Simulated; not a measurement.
# C_O in ScOF (P2_1/c), charge −1

Wanted: the geometry of C_O at charge −1 in ScOF (P2_1/c), and the states that it brings. We take a cell of 48 host atoms with 1 O taken out and 1 C put in.

Program: an electronic-structure code. Level of theory: plane-wave PAW DFT, r2SCAN; relaxation and single points of a defect supercell at fixed charge in a uniform background. Results are calculated unless marked as measured.

**1. Starting point**

The cell holds 48 atoms: 16 Sc, 15 O, 1 C and 16 F. Cell: a = 9.479 Å, b = 8.448 Å, c = 9.479 Å, α = 109.8°, β = 114.3°, γ = 108.8°. It derives from ScOF (space group P2_1/c). Nearest the centre at fractional (0.633, 0.528, 0.649): C32 at 0.00 Å, Sc16 at 2.07 Å, Sc1 at 2.09 Å, Sc12 at 2.09 Å, Sc7 at 2.14 Å, F43 at 2.56 Å, O23 at 2.57 Å, O20 at 2.62 Å. The cell carries charge −1.

Known beforehand: the electronic dielectric constant, principal values (3.32, 3.97, 4.06), and the static one, principal values (9.40, 15.18, 16.21), computed on the host (DFPT, PBEsol).

The cell's shortest repeat is 8.4 Å.

The total moment is held at 1 μB.

**2. Geometry, r2SCAN**

Each atom starts 0.08 Å or so off its site in a random direction. Forces are taken at the zone centre alone. The cell holds 1 electron more than the neutral one, with a uniform background that keeps it neutral on the whole. The electron count is odd, so at least one spin is unpaired; this run locks the moment at 1 μB.

qm1_M1.relax/input.yaml reads:

```yaml
crystal:
  lattice:
    - [-6.06406847, 5.14493176, 5.15802668]
    - [4.27418269, -5.14493176, 5.16083909]
    - [6.06406847, 5.14493176, -5.15802668]
  atoms:
    - { symbol: Sc, position: [0.38010916, 0.48977511, 0.58218967] }
    - { symbol: Sc, position: [0.38010916, 0.98977511, 0.08218967] }
    - { symbol: Sc, position: [0.88010916, 0.48977511, 0.08218967] }
    - { symbol: Sc, position: [0.88010916, 0.98977511, 0.58218967] }
    - { symbol: Sc, position: [0.09241456, 0.26022489, 0.14033405] }
    - { symbol: Sc, position: [0.09241456, 0.76022489, 0.64033405] }
    - { symbol: Sc, position: [0.59241456, 0.26022489, 0.64033405] }
    - { symbol: Sc, position: [0.59241456, 0.76022489, 0.14033405] }
    - { symbol: Sc, position: [0.11989084, 0.01022489, 0.41781033] }
    - { symbol: Sc, position: [0.11989084, 0.51022489, 0.91781033] }
    - { symbol: Sc, position: [0.61989084, 0.01022489, 0.91781033] }
    - { symbol: Sc, position: [0.61989084, 0.51022489, 0.41781033] }
    - { symbol: Sc, position: [0.40758544, 0.23977511, 0.85966595] }
    - { symbol: Sc, position: [0.40758544, 0.73977511, 0.35966595] }
    - { symbol: Sc, position: [0.90758544, 0.23977511, 0.35966595] }
    - { symbol: Sc, position: [0.90758544, 0.73977511, 0.85966595] }
    - { symbol: O, position: [0.37926122, 0.27820185, 0.64515128] }
    - { symbol: O, position: [0.37926122, 0.77820185, 0.14515128] }
    - { symbol: O, position: [0.87926122, 0.27820185, 0.14515128] }
    - { symbol: O, position: [0.87926122, 0.77820185, 0.64515128] }
    - { symbol: O, position: [0.36694944, 0.47179815, 0.35105937] }
    - { symbol: O, position: [0.36694944, 0.97179815, 0.85105937] }
    - { symbol: O, position: [0.86694944, 0.47179815, 0.85105937] }
    - { symbol: O, position: [0.86694944, 0.97179815, 0.35105937] }
    - { symbol: O, position: [0.12073878, 0.22179815, 0.35484872] }
    - { symbol: O, position: [0.12073878, 0.72179815, 0.85484872] }
    - { symbol: O, position: [0.62073878, 0.22179815, 0.85484872] }
    - { symbol: O, position: [0.62073878, 0.72179815, 0.35484872] }
    - { symbol: O, position: [0.13305056, 0.02820185, 0.64894063] }
    - { symbol: O, position: [0.13305056, 0.52820185, 0.14894063] }
    - { symbol: O, position: [0.63305056, 0.02820185, 0.14894063] }
    - { symbol: O, position: [0.63305056, 0.52820185, 0.64894063] }
    - { symbol: F, position: [0.49334763, 0.30089879, 0.13486309] }
    - { symbol: F, position: [0.49334763, 0.80089879, 0.63486309] }
    - { symbol: F, position: [0.99334763, 0.30089879, 0.63486309] }
    - { symbol: F, position: [0.99334763, 0.80089879, 0.13486309] }
    - { symbol: F, position: [0.3339643, 0.44910121, 0.94244884] }
    - { symbol: F, position: [0.3339643, 0.94910121, 0.44244884] }
    - { symbol: F, position: [0.8339643, 0.44910121, 0.44244884] }
    - { symbol: F, position: [0.8339643, 0.94910121, 0.94244884] }
    - { symbol: F, position: [0.00665237, 0.19910121, 0.86513691] }
    - { symbol: F, position: [0.00665237, 0.69910121, 0.36513691] }
    - { symbol: F, position: [0.50665237, 0.19910121, 0.36513691] }
    - { symbol: F, position: [0.50665237, 0.69910121, 0.86513691] }
    - { symbol: F, position: [0.1660357, 0.05089879, 0.05755116] }
    - { symbol: F, position: [0.1660357, 0.55089879, 0.55755116] }
    - { symbol: F, position: [0.6660357, 0.05089879, 0.55755116] }
    - { symbol: F, position: [0.6660357, 0.55089879, 0.05755116] }
  supercell: [1, 1, 1]
  defects: [{ substitution: { at: 31, symbol: C } }]
total_charge: -1
basis:
  ecutwfc: 500
  xc_grid: 2
hamiltonian:
  xc: r2scan
kpoints:
  mp_grid: { grid: [1, 1, 1] }
magnetization:
  spin_polarized: true
  initial_magnetization: 1
  spin_locking: { lock_magnetization: hard }
scf:
  occupations: { method: fixed }
  max_iter: 100
output:
  forces: true
  charged_corrections:
    epsilon: [[3.33, 0.0, -0.09], [0.0, 4.06, 0.0], [-0.09, 0.0, 3.96]]
    static_epsilon: [[9.5, 0.0, -0.75], [0.0, 16.21, 0.0], [-0.75, 0.0, 15.08]]
relax:
  f_tol: 0.02
  max_steps: 80
  random_displacement: { amplitude: 0.08, seed: 2768 }
checkpoint:
  write: "../qm1_M1.relax.run"
  compress: false
  write_wavefunctions: true
  write_every: 100000
```

On the command line:

```
$ dft run input.yaml --threads 4 --pin off --max-ram 6594MiB --backend cpu --events-out ev --progress --plain --runs-dir out
```

Numbers of over 12 decimals in the logs are rounded to 6 here.

The program printed:

```text
[... repeated set-up lines and file paths are left out, and long positions are rounded to six places ...]
Warning: This run holds its total moment fixed (magnetization.spin_locking.lock_magnetization: hard) and mixes its density by anderson or broyden (scf.mixing.algorithm, typed or taken by auto). [...]
Engine: dft, aarch64-unknown-linux-gnu
Pseudopotentials: kind: paw
Pseudopotential: Sc, paw, valence charge 11, recommended cutoff 500 eV (meta_gga), Sc.paw
Pseudopotential: O, paw, valence charge 6, recommended cutoff 500 eV (meta_gga), O.paw
Pseudopotential: C, paw, valence charge 4, recommended cutoff 500 eV (meta_gga), C.paw
Pseudopotential: F, paw, valence charge 7, recommended cutoff 500 eV (meta_gga), F.paw
Functional definition: r2SCAN
  parameter k0 = 0.174
  parameter k1 = 0.065
  parameter a1 = 4.9479
  exchange = r2scan_x(k0 = k0, k1 = k1, a1 = a1)
  correlation = r2scan_c
Crystal: 48 atoms, lattice volume = 548.882 Å³
Basis set: ecut = 500 eV, 13947 PW (Γ), exchange–correlation on 144×128×144 points (8 copies of the dense FFT grid, shifted against one another)
Bands: 240, of which v1, the nominal top of the filled ones, is band 192 counted from 1 (191 counted from 0)
Symmetry: 1 space group operations
k-points: 1
Non-local potential: Sc, projectors of the file, l = 0: 3, l = 1: 2, l = 2: 3, l = 3: 1
Non-local potential: O, projectors of the file, l = 0: 2, l = 1: 2, l = 2: 1
Non-local potential: C, projectors of the file, l = 0: 2, l = 1: 2, l = 2: 1
Non-local potential: F, projectors of the file, l = 0: 2, l = 1: 2, l = 2: 1
PAW form: soft (Blöchl's): semilocal exchange-correlation on the pseudo side does not see the compensation charge
PAW frozen core: Sc, regenerated for the run's functional (the file was generated under x = pbe(κ = 0.804, μ = 0.219515), c = pbe(β = 0.066725))
PAW frozen core: O, regenerated for the run's functional (the file was generated under x = pbe(κ = 0.804, μ = 0.219515), c = pbe(β = 0.066725))
PAW frozen core: C, regenerated for the run's functional (the file was generated under x = pbe(κ = 0.804, μ = 0.219515), c = pbe(β = 0.066725))
PAW frozen core: F, regenerated for the run's functional (the file was generated under x = pbe(κ = 0.804, μ = 0.219515), c = pbe(β = 0.066725))
PAW one-centre angular grid: Sc, 590 points (default); XC on 160 Gauss nodes
PAW one-centre angular grid: O, 302 points (default); XC on 160 Gauss nodes
PAW one-centre angular grid: C, 302 points (default); XC on 239 of its mesh's 2573 points in the sphere
PAW one-centre angular grid: F, 302 points (default); XC on 160 Gauss nodes
Initial density: superposition of atomic densities (chi_scale 0.1, normalization cell, long waves kept (reshape's long-wave potential 0.25 eV rms))
Starting moments: Σ|m| = 1 μB on 48 of 48 sites
Initial wavefunctions: pseudopotential atomic-orbital guess
Functional: x = r2scan, c = r2scan; τ floored in thin density (d = 2e-4 eV/Å³)
SCF iter   1: F=—  HF=-56156.799298 eV  |F-HF|=—  |Δ(HF+E_count)|=         —  Δρ=1.31e-1 (↑1.29e-1 ↓1.31e-1)  dr2=5.58e2  dr2_τ=4.27e0  dr2_m=7.60e-2  M=1.000 μB ∫|m|=1.050 μB  β_m=1.20  ethr=3.10e-3  ⟨swp⟩=4.0  Hψ=1436  notcnv=0  defer=86
preconditioner: auto → Resta (q_TF=auto, 2.569 Å⁻¹)  ε∞=6.3  [insulator: Δε(μ)=0.232 eV  Ē_g=10.994 eV  n_scr=158 (ndim 8)  ℏωp=25.3 eV  f_vac=0.000  ε∞_Penn≈6.3]
spin=Collinear: Resta preconditioning applied to the charge; magnetization (m = ρ↑ − ρ↓) channel mixes plain (no charge-response kernel on spin).
SCF iter   2: F=—  HF=-56086.420198 eV  |F-HF|=—  |Δ(HF+E_count)|=    7.04e1  Δρ=3.35e-2 (↑3.35e-2 ↓3.33e-2)  dr2=5.06e1  dr2_τ=1.62e0  dr2_m=3.64e-1  M=1.000 μB ∫|m|=1.124 μB  β_m=1.20  ethr=3.10e-3  ⟨swp⟩=4.0  Hψ=1069  notcnv=0  defer=84  κ⁻¹=1.0e0(r=1)
SCF iter   3: F=—  HF=-56081.018484 eV  |F-HF|=—  |Δ(HF+E_count)|=    5.40e0  Δρ=2.14e-2 (↑2.11e-2 ↓2.14e-2)  dr2=2.27e1  dr2_τ=1.45e-1  dr2_m=4.14e-2  M=1.000 μB ∫|m|=1.166 μB  β_m=1.20  ethr=3.10e-3  ⟨swp⟩=2.5  Hψ=755  notcnv=0  defer=82  κ⁻¹=2.5e-2(r=2)
SCF iter   4: F=—  HF=-56077.635829 eV  |F-HF|=—  |Δ(HF+E_count)|=    3.38e0  Δρ=1.47e-2 (↑1.47e-2 ↓1.43e-2)  dr2=8.52e0  dr2_τ=6.36e-2  dr2_m=2.44e-2  M=1.000 μB ∫|m|=1.154 μB  β_m=1.20  ethr=3.10e-3  ⟨swp⟩=2.0  Hψ=720  notcnv=0  defer=82  κ⁻¹=3.8e-3(r=3)
SCF iter   5: F=—  HF=-56075.586680 eV  |F-HF|=—  |Δ(HF+E_count)|=    2.05e0  Δρ=8.29e-3 (↑8.23e-3 ↓8.29e-3)  dr2=2.34e0  dr2_τ=2.02e-2  dr2_m=1.44e-2  M=1.000 μB ∫|m|=1.125 μB  β_m=1.20  ethr=2.22e-3  ⟨swp⟩=2.0  Hψ=720  notcnv=0  defer=86  κ⁻¹=1.4e-3(r=4)
SCF iter   6: F=—  HF=-56074.924612 eV  |F-HF|=—  |Δ(HF+E_count)|=   6.62e-1  Δρ=4.48e-3 (↑4.41e-3 ↓4.48e-3)  dr2=3.75e-1  dr2_τ=6.90e-3  dr2_m=2.83e-3  M=1.000 μB ∫|m|=1.111 μB  β_m=1.20  ethr=6.10e-4  ⟨swp⟩=3.0  Hψ=720  notcnv=0  defer=93  κ⁻¹=3.7e-4(r=5)
SCF iter   7: F=—  HF=-56074.957043 eV  |F-HF|=—  |Δ(HF+E_count)|=   3.24e-2  Δρ=3.25e-3 (↑3.11e-3 ↓3.25e-3)  dr2=1.42e-1  dr2_τ=3.25e-3  dr2_m=6.14e-4  M=1.000 μB ∫|m|=1.117 μB  β_m=1.20  ethr=9.79e-5  ⟨swp⟩=2.5  Hψ=596  notcnv=0  defer=93  κ⁻¹=9.3e-5(r=6)
SCF iter   8: F=—  HF=-56075.009916 eV  |F-HF|=—  |Δ(HF+E_count)|=   5.29e-2  Δρ=1.60e-3 (↑1.37e-3 ↓1.60e-3)  dr2=3.75e-2  dr2_τ=5.85e-4  dr2_m=3.72e-4  M=1.000 μB ∫|m|=1.118 μB  β_m=1.20  ethr=3.71e-5  ⟨swp⟩=3.0  Hψ=599  notcnv=0  defer=93  κ⁻¹=1.7e-5(r=7)
SCF iter   9: F=—  HF=-56075.023080 eV  |F-HF|=—  |Δ(HF+E_count)|=   1.32e-2  Δρ=9.63e-4 (↑7.11e-4 ↓9.63e-4)  dr2=1.23e-2  dr2_τ=1.06e-4  dr2_m=1.92e-4  M=1.000 μB ∫|m|=1.118 μB  β_m=1.20  ethr=9.79e-6  ⟨swp⟩=3.0  Hψ=644  notcnv=0  defer=93  κ⁻¹=5.9e-6(r=8)
SCF iter  10: F=—  HF=-56075.026048 eV  |F-HF|=—  |Δ(HF+E_count)|=   2.97e-3  Δρ=7.91e-4 (↑5.40e-4 ↓7.91e-4)  dr2=7.68e-3  dr2_τ=4.98e-5  dr2_m=1.23e-4  M=1.000 μB ∫|m|=1.121 μB  β_m=1.20  ethr=3.20e-6  ⟨swp⟩=3.0  Hψ=632  notcnv=0  defer=93  κ⁻¹=2.2e-5(r=8)
SCF iter  11: F=—  HF=-56075.029163 eV  |F-HF|=—  |Δ(HF+E_count)|=   3.11e-3  Δρ=6.36e-4 (↑4.07e-4 ↓6.36e-4)  dr2=5.01e-3  dr2_τ=1.53e-5  dr2_m=8.78e-5  M=1.000 μB ∫|m|=1.124 μB  β_m=1.20  ethr=2.00e-6  ⟨swp⟩=3.0  Hψ=806  notcnv=0  defer=93  κ⁻¹=1.7e-5(r=8)
SCF iter  12: F=—  HF=-56075.030479 eV  |F-HF|=—  |Δ(HF+E_count)|=   1.32e-3  Δρ=5.03e-4 (↑3.36e-4 ↓5.03e-4)  dr2=3.22e-3  dr2_τ=1.12e-5  dr2_m=4.66e-5  M=1.000 μB ∫|m|=1.128 μB  β_m=1.20  ethr=1.31e-6  ⟨swp⟩=3.0  Hψ=853  notcnv=0  defer=93  κ⁻¹=2.3e-5(r=8)
[...]
relax step   5: F+E_penalty+E_count = -56077.14023253 eV  Δ(F+E_penalty+E_count) = -1.288e-2 eV  max|allowed force component| = 1.867e-1 eV/Å  Δτ_max = 0.0268 Å  (8 SCF iters, dr2 threshold 8.59e-6 eV, accepted)
relax step   6: F+E_penalty+E_count = -56077.14585116 eV  Δ(F+E_penalty+E_count) = -5.619e-3 eV  max|allowed force component| = 1.334e-1 eV/Å  Δτ_max = 0.0336 Å  (7 SCF iters, dr2 threshold 1.92e-5 eV, accepted)
relax step   7: F+E_penalty+E_count = -56077.14696032 eV  Δ(F+E_penalty+E_count) = -1.109e-3 eV  max|allowed force component| = 6.832e-2 eV/Å  Δτ_max = 0.0523 Å  (8 SCF iters, dr2 threshold 9.08e-6 eV, accepted)
relax step   8: F+E_penalty+E_count = -56077.15029025 eV  Δ(F+E_penalty+E_count) = -3.330e-3 eV  max|allowed force component| = 1.909e-2 eV/Å  Δτ_max = 0.0268 Å  (8 SCF iters, dr2 threshold 1.22e-6 eV, accepted)
iter 1 solved again at ethr=8.46e-11 eV; its pass at ethr=3.10e-3 eV (dr2=3.24e-7 eV) is discarded
SCF iter   1: F=—  HF=-56077.150290 eV  |F-HF|=—  |Δ(HF+E_count)|=         —  Δρ=5.86e-6 (↑5.62e-6 ↓5.86e-6)  dr2=3.24e-7  dr2_τ=6.95e-9  dr2_m=2.36e-9  M=1.000 μB ∫|m|=1.132 μB  β_m=1.20  ethr=8.46e-11  ⟨swp⟩=1.0  Hψ=1172  notcnv=0  defer=84
SCF iter   2: F=—  HF=-56077.150290 eV  |F-HF|=—  |Δ(HF+E_count)|=   9.00e-8  Δρ=4.53e-6 (↑4.25e-6 ↓4.53e-6)  dr2=1.97e-7  dr2_τ=3.32e-9  dr2_m=4.69e-10  M=1.000 μB ∫|m|=1.132 μB  β_m=1.20  ethr=8.45e-11  ⟨swp⟩=2.0  Hψ=589  notcnv=0  defer=84  κ⁻¹=1.0e0(r=1)
SCF iter   3: F=-56077.150290 eV  HF=-56077.150290 eV  |F-HF|=7.83e-9  |Δ(HF+E_count)|=   1.27e-7  Δρ=1.36e-6 (↑1.08e-6 ↓1.36e-6)  dr2=1.78e-8  dr2_τ=3.94e-10  dr2_m=8.32e-10  M=1.000 μB ∫|m|=1.132 μB  ethr=2.61e-11  ⟨swp⟩=2.0  Hψ=1358  notcnv=0
SCF 9 converged in 3 iterations: F = -56077.150290 eV  dr2 = 1.78e-8
relax step   9: F+E_penalty+E_count = -56077.15029030 eV  Δ(F+E_penalty+E_count) = -5.525e-8 eV  max|allowed force component| = 1.905e-2 eV/Å  Δτ_max = 0.0000 Å  (3 SCF iters, accepted)
NSCF: frozen V_eff on 1 k-points
the band table was solved once a step of the walk had ended and its energy, with any forces and stress, was formed, with the checks that follow a solve (2103 applications of the Hamiltonian). They found nothing against the state; [...]
iter 1 solved again at ethr=4.67e-12 eV; its pass at ethr=3.10e-3 eV (dr2=1.79e-8 eV) is discarded
SCF iter   1: F=—  HF=-56077.150290 eV  |F-HF|=—  |Δ(HF+E_count)|=         —  Δρ=1.36e-6 (↑1.08e-6 ↓1.36e-6)  dr2=1.78e-8  dr2_τ=3.94e-10  dr2_m=8.33e-10  M=1.000 μB ∫|m|=1.132 μB  β_m=1.20  ethr=4.67e-12  ⟨swp⟩=1.0  Hψ=1330  notcnv=0
SCF iter   2: F=-56077.150290 eV  HF=-56077.150290 eV  |F-HF|=3.62e-9  |Δ(HF+E_count)|=   6.35e-9  Δρ=1.08e-6 (↑8.40e-7 ↓1.08e-6)  dr2=1.18e-8  dr2_τ=7.63e-11  dr2_m=1.33e-10  M=1.000 μB ∫|m|=1.132 μB  ethr=4.65e-12  ⟨swp⟩=3.0  Hψ=946  notcnv=0
SCF 10 converged in 2 iterations: F = -56077.150290 eV  dr2 = 1.18e-8
NSCF: frozen V_eff on 1 k-points
the band table was solved once a step of the walk had ended and its energy, with any forces and stress, was formed, with the checks that follow a solve (1484 applications of the Hamiltonian). They found nothing against the state; [...]
SCF converged after 2 iterations
Stability not checked: this state was not tested for a lower state beside it, because the mixer in use, unlike msr1, does not test its closes by its own steps (another_mixer; see scf.mixing.algorithm and scf.lower_state_search)
Magnetization: 1.0000 μB (192.0000 up, 191.0000 down)
Absolute magnetization: 1.1461 μB (∫|ρ↑−ρ↓|, with the PAW one-centre terms)
Spin contamination: 0.0076 ħ² per cell (⟨S²⟩ above its minimum at these occupations)
Per-site moments (μB) at R_I (Å): [(-0.0012452, 0.863005), (-0.000208012, 0.853650), (-0.000534787, 0.848637), [... 45 left out ...]
Free energy (F): -56077.150290 eV
Harris-Foulkes:  -56077.150290 eV  (|F-HF|=3.62e-9)
Internal energy: -56077.150290 eV  (E = F + TS)
E sigma→0 (E₀):  -56077.150290 eV
Fermi energy:    9.174238 (↑ 8.942435, ↓ 9.174238) eV
--- Per-component energies (eV) ---
  E_band       = -3192.066511
  E_kinetic    = 10331.679049
  E_local      = -26125.637317  (includes V_loc(G=0)·N_el)
  E_nonlocal   = 3142.013067
  E_hartree    = 9256.759348
  E_xc         = -4082.215727
  E_vxc        = -5863.095522  (∫ρ·V_xc dr)
  E_paw        = -21156.692933  (= ΣΔE_a)
  E_vpaw       = -3584.378602  (= ΣTr[D̂ρ^β])
  E_aug_tail   = 0.031916  (compensation charges beyond the density's cutoff)
  E_vtau       = 393.800454  (kinetic-family band-sum trace: ∫τ·v_τ [+ j·A + Jᵃ·Aᵃ] dr)
  E_ewald      = -27438.265670
  E_core_change = -4.822022  (= ΣΔE_core)
  E_smearing   = -0.000000  (= −TS)
  E_closure    = 0.000000  (closes the sum)
  E_deformation_potential = -17.650631  (in the stress; not in F)
  Σ components = -56077.150290   (vs F -56077.150290, Δ=0.00e0)
--- Forces (eV/Å), atoms counted from 1 ---
  atom   1  Sc     0.00040723     0.00277445     0.00403294
  atom   2  Sc    -0.00776723    -0.00455020     0.00580942
  [... 4 atoms left out ...]
  atom   7  Sc     0.00005205     0.00729468    -0.01284522
  [... 4 atoms left out ...]
  atom  12  Sc     0.01905036     0.00079073     0.00187814
  [... 3 atoms left out ...]
  atom  16  Sc    -0.00220536    -0.00710776     0.00535137
  atom  17  O      0.00252952    -0.00607777     0.00370131
  [... 2 atoms left out ...]
  atom  20  O     -0.00426617     0.00317157     0.00432737
  atom  21  O     -0.00003842     0.00402918    -0.00916869
  [... 1 atom left out ...]
  atom  23  O     -0.00007355     0.00596362     0.00490410
  [... 8 atoms left out ...]
  atom  32  C     -0.00459694    -0.01775818     0.00551618
  [... 10 atoms left out ...]
  atom  43  F      0.00203412    -0.00204356     0.00035031
  [... 5 atoms left out ...]
  max |Σ_I F_I| component: 9.09e-4 eV/Å
--- Charged-cell corrections in eV (Makov–Payne, q = -1.000 e, ε = [[9.500, 0.000, -0.750], [0.000, 16.210, 0.000], [-0.750, 0.000, 15.080]]) ---
  F (periodic)     = -56077.150290  (uncorrected; the corrections below are reported, never added to it)
  E_corr1          = +0.191412  (monopole, q²α_M/2ε̄L, of the cell on which ε is isotropic)
  F Makov-Payne    = -56076.958879  (F + E_corr1; no measured alignment; for a localised charge, not one spread in a band: unchecked)
  no potential alignment in this run, which stands beside a crystal: run the host's input off dft write-host-input, and read the two finished runs by dft place-levels (neither reads a slab, a wire or a sheet, whose cell leaves a vacuum)
--- Band table (eV) ---
  k-point 0 ↑: bands = ["-42.1109", "-42.0783", "-42.0670", "-42.0527", [... 232 left out ...] "14.1440", "14.1928", "14.2299", "14.2417"]
  k-point 0 ↓: bands = ["-42.1110", "-42.0781", "-42.0669", "-42.0501", [... 232 left out ...] "14.1555", "14.2121", "14.2397", "14.2524"]
--- Relaxed structure (9 steps of the walk, 9 accepted, 0 SCFs on fresh bases) ---
  F+E_penalty+E_count = -56077.15029030 eV   max|allowed force component| = 1.905e-2 eV/Å
  atoms:
    - { symbol: Sc, position: [0.374837, 0.490347, 0.581354] }
    - { symbol: Sc, position: [0.379256, 0.986157, 0.077531] }
    [... 4 atoms left out ...]
    - { symbol: Sc, position: [0.595524, 0.262990, 0.637527] }
    [... 4 atoms left out ...]
    - { symbol: Sc, position: [0.614879, 0.501040, 0.416473] }
    [... 3 atoms left out ...]
    - { symbol: Sc, position: [0.914534, 0.741830, 0.867404] }
    - { symbol: O, position: [0.376369, 0.276425, 0.644871] }
    [... 2 atoms left out ...]
    - { symbol: O, position: [0.880318, 0.780396, 0.646962] }
    - { symbol: O, position: [0.361157, 0.470689, 0.344687] }
    [... 1 atom left out ...]
    - { symbol: O, position: [0.873353, 0.466912, 0.855029] }
    [... 8 atoms left out ...]
    - { symbol: C, position: [0.635047, 0.537458, 0.659177] }
    [... 10 atoms left out ...]
    - { symbol: F, position: [0.510528, 0.189966, 0.358531] }
    [... 5 atoms left out ...]
```

Elapsed: 2.1 min, on 4 threads of Arm Neoverse V2, shared host; peak memory 1.6 GiB.

Relaxation path:

```csv
step,energy less that of the first step (eV),largest force component (eV/Å)
1,0.0000,2.0420
2,-1.5691,0.9015
3,-2.0369,0.3324
4,-2.0958,0.2514
5,-2.1087,0.1867
6,-2.1144,0.1334
7,-2.1155,0.0683
8,-2.1188,0.0191
9,-2.1188,0.0191
```

The atoms that moved most (Å, from the sites as typed, ahead of the random displacement, the mean shift of all atoms taken out):

| atom | dx | dy | dz | length |
| --- | --- | --- | --- | --- |
| F44 | 0.082 | -0.069 | -0.058 | 0.122 |
| F43 | -0.099 | 0.037 | 0.011 | 0.107 |
| C32 | 0.093 | 0.019 | 0.009 | 0.095 |
| O23 | -0.032 | 0.082 | -0.009 | 0.089 |
| F34 | 0.043 | -0.064 | -0.023 | 0.081 |
| Sc16 | 0.017 | 0.069 | 0.011 | 0.072 |
| Sc12 | -0.014 | 0.018 | -0.062 | 0.066 |
| F46 | 0.007 | -0.059 | -0.027 | 0.065 |

The largest force component ends at 0.0191 eV/Å, within the tolerance of 0.02 eV/Å. The energy fell by 2.12 eV, counted from the randomly displaced start.

Neighbours of C32 at the end:

```
atom  distance (Å)
Sc16         2.084
 Sc1         2.112
Sc12         2.132
 Sc7         2.148
 O17         2.634
 O20         2.635
 O23         2.660
 F43         2.732
 O21         2.739
```

(Continued in part 2 of 2.)

[Logs are printed without paths, hosts, clocks, repeated set-up lines and the standing remarks that a program may print on its own settings, such as how far it seeks lower states.]

[Hosts, paths, dates, database ids (printed as entryN), source tags and the programs' standing remarks are cut or masked in the printed files.]

[A defect's name tells the site on which it was built; relaxed atoms can leave that site.]

[For some hosts the program warned that the k-mesh of the response run may be too coarse for force constants and the static dielectric constant; such warnings are not shown here.]
